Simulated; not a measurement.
**Quasiparticle gap of GaCuSe2 (I-42d)**

Aim: the quasiparticle gap of GaCuSe2 (I-42d), starting from PBE.

Main program and level: unnamed code; PBE, then G0W0 on it, plane waves, PAW.

**Experimental background.**

- Gap 1.7 eV: thermal gap from Hall coefficient in intrinsic region, perpendicular to c; temperature-dependent Hall effect; bulk crystal (n-type Bridgman-grown single crystal) (“Growth and anisotropy of transport properties of CuGaSe2 single crystals”, 2018, pmc:6251020).

- Gap 1.72 eV: thermal gap from intrinsic conductivity perpendicular to c, 380-530 K; temperature-dependent electrical conductivity; bulk crystal (n-type Bridgman-grown single crystal) (“Growth and anisotropy of transport properties of CuGaSe2 single crystals”, 2018, pmc:6251020).

Most raw output is cut from this account.

In doubt: one-shot GW on d or f shells is unsure (step 3), so the values of those runs are not to be relied on.

## (1) The structure

The structure is tetragonal, space group I-42d (No. 122). The conventional cell has a = 5.619 Å, b = 5.619 Å, c = 11.026 Å, α = 90.00°, β = 90.00°, γ = 90.00°. Nearest to Ga lie 4 Se at 2.42 Å. Nearest to Cu lie 4 Se at 2.42 Å. Nearest to Se lie 2 Ga at 2.42 Å and 2 Cu at 2.42 Å. Farther neighbours and most contacts between anions are not listed.

The cell and positions come from the Crystallography Open Database and are kept as given unless a step says otherwise.

## (2) The PBE band structure

Levels along a band path, at the cheap level, show where the edges lie and whether the meshes to come will hold them.

This step: DFT, PBE, plane waves, PAW; PAW set soft_1.

File input.yaml:

```yaml
crystal:
  lattice:
    - [-2.80955, 2.80955, 5.513]
    - [2.80955, -2.80955, 5.513]
    - [2.80955, 2.80955, -5.513]
  atoms:
    - { symbol: Ga, position: [0.5, 0.5, 0.0] }
    - { symbol: Ga, position: [0.25, 0.75, 0.5] }
    - { symbol: Cu, position: [0.0, 0.0, 0.0] }
    - { symbol: Cu, position: [0.75, 0.25, 0.5] }
    - { symbol: Se, position: [0.375, 0.37562, 0.50062] }
    - { symbol: Se, position: [0.62438, 0.125, 0.99938] }
    - { symbol: Se, position: [0.875, 0.87438, 0.49938] }
    - { symbol: Se, position: [0.12562, 0.625, 0.00062] }
kpoints:
  mp_grid: { grid: [6, 6, 6] }
  band_path:
    path:
      - [[0.0, 0.0, 0.0], [0.0, 0.0, 0.5], [0.25, 0.25, 0.25], [0.0, 0.5, 0.0], [0.0, 0.0, 0.0], [0.5, 0.5, -0.5], [0.31492883, 0.68507117, -0.31492883]]
      - [[-0.31492883, 0.31492883, 0.31492883], [0.0, 0.0, 0.0]]
      - [[0.0, 0.0, 0.5], [-0.12985765, 0.12985765, 0.5]]
      - [[0.5, 0.5, -0.12985765], [0.5, 0.5, -0.5]]
    npoints: 10
hamiltonian:
  xc: pbe
  pseudopotentials: { kind: paw, paw: { folder: soft_1 } }
scf:
  occupations: { method: fermi_dirac, width: 0.02 }
  n_extra_bands: 6
output:
  eigenvalues: true
  forces: true
  stress: true
```

On the command line:

```sh
> dft run input.yaml --threads 24 --pin off --max-ram 110592MiB --backend cuda --events-out ev --progress --plain --runs-dir out --devices 1 --max-vram 157GiB
```

The job ended after 2.2 s (1 × NVIDIA GB200 with 24 threads of Arm Neoverse V2, shared host; peak memory 1.1 GiB).

This step gave:

| Quantity | Value |
| --- | --- |
| pressure | 2.849 GPa |
| filled bands | 64 |
| gap | 0.2338 eV |
| valence top at | Γ |
| conduction bottom at | Γ |
| least direct gap | 0.2338 eV |

The gap is direct, at Γ.

Electronic bands along the path, in eV, zero at the top of the highest nominally filled band:

```tsv
point	band 61	band 62	band 63	band 64	band 65	band 66	band 67	band 68
Γ	-1.53	-0.13	-0.13	0.00	0.23	1.91	2.28	3.99
halfway	-1.29	-1.24	-0.63	-0.28	1.70	2.23	3.21	3.59
X	-0.82	-0.82	-0.50	-0.50	1.19	1.19	3.32	3.32
halfway	-0.83	-0.83	-0.60	-0.60	1.40	1.40	3.21	3.21
P	-0.85	-0.85	-0.68	-0.68	1.63	1.63	3.05	3.05
halfway	-1.12	-1.07	-0.76	-0.74	1.74	2.17	3.17	3.81
N	-1.34	-1.22	-1.10	-0.55	2.20	2.59	3.23	4.14
halfway	-1.43	-1.06	-0.61	-0.24	1.60	2.56	2.84	3.34
Γ	-1.53	-0.13	-0.13	0.00	0.23	1.91	2.28	3.99
halfway	-1.46	-0.89	-0.52	-0.52	1.64	2.01	2.44	2.84
M	-1.23	-1.23	-0.91	-0.91	1.88	1.88	1.96	1.96
halfway	-1.28	-1.08	-0.94	-0.78	1.85	2.13	2.20	2.46
S	-1.41	-1.19	-0.74	-0.56	1.98	2.41	2.52	3.46
jump to S0	-1.41	-1.19	-0.74	-0.56	1.98	2.41	2.52	3.46
halfway	-1.42	-1.09	-0.69	-0.42	1.89	2.78	3.09	3.27
Γ	-1.53	-0.13	-0.13	0.00	0.23	1.91	2.28	3.99
jump to X	-0.82	-0.82	-0.50	-0.50	1.19	1.19	3.32	3.32
halfway	-0.83	-0.83	-0.56	-0.56	1.27	1.27	3.49	3.49
R	-0.85	-0.85	-0.69	-0.69	1.47	1.47	3.84	3.84
jump to G	-0.85	-0.85	-0.69	-0.69	1.47	1.47	3.84	3.84
halfway	-1.00	-1.00	-0.93	-0.93	2.01	2.01	2.59	2.59
M	-1.23	-1.23	-0.91	-0.91	1.88	1.88	1.96	1.96
```

## (3) The quasiparticle correction

Now the one-shot GW correction: screening in the RPA, then the self-energy of the levels asked for. This step takes PAW set soft_1 files.

This step: G0W0 on PBE, plane waves, PAW; PAW set soft_1.

input.yaml, the sections that differ from step 2:

```yaml
kpoints:
  mp_grid: { grid: [4, 4, 4] }
scf:
  occupations: { method: fixed }
gw:
  n_empty_bands: 954
  ecut_chi: 180.0
  qp_bands: [v2, c2]
  qp_kpoints: band_edges
  screening: { model: contour_deformation }
# crystal, hamiltonian: as in step 2
# output: removed
```

It took 59 s on 1 × NVIDIA GB200 with 24 threads; peak memory 4.7 GiB.

This step gave:

```
bands summed                                 : 1018
RPA ε∞ on this mesh (eigenvalues)            : 45.69, 45.69, 136.1
plane waves in the screening matrix          : 977
q-points in the mesh                         : 64
G0W0 gap on the mesh                         : 0.6625 eV
k of the valence top                         : 0, 0, 0
k of the conduction bottom                   : 0, 0, 0
starting gap on the mesh                     : 0.2316 eV
Z at the valence top                         : 0.6652
Z at the conduction bottom                   : 0.7269
least direct G0W0 gap on the computed points : 0.6625 eV
```

The gap on the mesh goes from 0.23 eV to 0.66 eV, a correction of +0.43 eV. Between the two edge states, bare exchange in place of the xc potential would open the gap by 8.64 eV, and correlation takes back 8.21 eV.

Limits: finite bands, cutoff and mesh; mesh may overstate the screening; d shell near the gap, gap tends to lie low; no spin-orbit coupling; coarse k mesh. v1 is the top filled band, c1 the lowest empty one. The levels before and after the correction (eV, zero at the valence-band top of each column):

```tsv
	conduction bottom	valence top
Kohn-Sham	0.23	0.00
G0W0	0.66	0.00
```

```tsv
	level	occupation	energy (eV)
Kohn-Sham	Γ v2	2	-0.128
Kohn-Sham	Γ v1	2	0.000
Kohn-Sham	Γ c1	0	0.232
Kohn-Sham	Γ c2	0	1.905
G0W0	Γ v2	2	-0.132
G0W0	Γ v1	2	0.000
G0W0	Γ c1	0	0.663
G0W0	Γ c2	0	2.180
```

How the two edges are built up, in eV (the quasiparticle level is the starting level plus Σx plus Σc less Vxc):

```tsv
run	edge	start	Σx	Σc	Vxc	Z	QP
G0W0	valence top	8.54	-31.69	4.58	-26.75	0.67	8.18
G0W0	conduction bottom	8.77	-11.19	-3.63	-14.89	0.73	8.84
```

## (4) What spin-orbit coupling does to the gap

The many-body steps leave out spin-orbit coupling, so its effect is taken from a two-component run, with twice the bands.

This step: DFT, PBE with spin-orbit coupling, plane waves, PAW; PAW set soft_1.

input.yaml, as its differences from that of step 3:

```diff
@@ -15,13 +15,26 @@
 kpoints:
-  mp_grid: { grid: [4, 4, 4] }
+  mp_grid: { grid: [6, 6, 6] }
+  band_path:
+    path:
+      - [0.0, 0.0, 0.0]
+      - [0.0, 0.0, 0.5]
+      - [0.25, 0.25, 0.25]
+      - [0.0, 0.5, 0.0]
+      - [0.5, 0.5, -0.5]
+      - [0.31492883, 0.68507117, -0.31492883]
+      - [-0.31492883, 0.31492883, 0.31492883]
+      - [-0.12985765, 0.12985765, 0.5]
+    npoints: 1
 hamiltonian:
   xc: pbe
-  pseudopotentials: { kind: paw, paw: { folder: soft_1 } }
+  pseudopotentials: { kind: paw_fr, paw: { folder: soft_1 } }
 scf:
-  occupations: { method: fixed }
-gw:
-  n_empty_bands: 954
-  ecut_chi: 180.0
-  qp_bands: [v2, c2]
-  qp_kpoints: band_edges
-  screening: { model: contour_deformation }
+  occupations: { method: fermi_dirac, width: 0.02 }
+  n_extra_bands: 12
+magnetization:
+  noncollinear: true
+  spin_orbit: true
+output:
+  eigenvalues: true
+  forces: true
+  stress: true
```

It took 2.9 s on 1 × NVIDIA GB200 with 24 threads; peak memory 1.6 GiB.

This step gave:

| Quantity | Value |
| --- | --- |
| pressure | 2.859 GPa |
| gap | 0.2018 eV |
| valence top at | Γ |
| conduction bottom at | Γ |
| least direct gap | 0.2018 eV |

The gap stands −0.03 eV against PBE.

With spin-orbit coupling the PBE gap goes from 0.234 eV to 0.202 eV, a change of −0.032 eV, read at the same corners and edge points and on the mesh. Added to the G0W0 gap, 0.663 eV, it gives 0.631 eV.

## (5) What came out

```yaml
pbe_gap: 0.23 eV, direct
g0w0_gap_on_the_mesh: 0.66 eV, from k = Γ to k = Γ
with_the_spin_orbit_change: 0.63 eV
gw_settings: 4×4×4 mesh, 954 empty bands, screening to 180 eV, PAW set soft_1 files
known_limits: not at the basis limit; mesh may overstate the screening; d shell near the gap, gap tends to lie low; coarse k mesh
```

In words: G0W0 changes the gap by +0.43 eV, from 0.23 eV to 0.66 eV on the mesh: the valence edge shifts by −0.36 eV and the conduction edge by +0.07 eV on the run's own scale. Z is 0.67 and 0.73 at the edges. The GW step took 59 s, about 26 times the 2.2 s of the PBE step. The run is at finite bands, cutoff and mesh; with a second rung (507 bands and 108 eV gave 0.77 eV, 1018 bands and 180 eV 0.66 eV), a line in one over the bands estimates the limit at 0.55 eV on this mesh. Against experiment, by G0W0@PBE with the spin-orbit change: the gap of 0.63 eV lies −1.07 eV from the measured 1.7 eV (transport, 2018); the gap of 0.63 eV lies −1.09 eV from the measured 1.72 eV (transport, 2018). The step to the limit would move the fundamental gap by −0.11 eV. The calculation has static nuclei and no excitons; a measured gap holds zero-point and thermal motion, which mostly lowers it. The 4×4×4 mesh is coarse for this cell (its supercell is 27 Å along the shortest edge). The RPA ε∞ on it, from the PBE start, is 45.69 and 136.08; such meshes misread the long-range screening, most where the gap is narrow. The RPA ε∞ on this mesh reaches over 25; with a narrow direct gap a coarse mesh can overstate it, and the correction is then too small. A d shell, filled or nearly so, lies near the gap. One-shot GW converges very slowly in bands there, not always from below, and on a semilocal start the gap tends to come out low; starts rich in exact exchange can overshoot instead.

[Paths, hosts, dates, memory and timing lines, banners, echoed tables and standing remarks are left out of the program output.]

[Logs are printed without paths, hosts, clocks, repeated set-up lines and the standing remarks that a program may print on its own settings, such as how far it seeks lower states.]

[Runs of the session that timed out or met a known fault of the program may be left out.]

[Cells called generated may have been cut or substituted from an entry of the Crystallography Open Database or the Materials Project.]

[Hosts, paths, dates, database ids (printed as entryN), source tags and the programs' standing remarks are cut or masked in the printed files.]
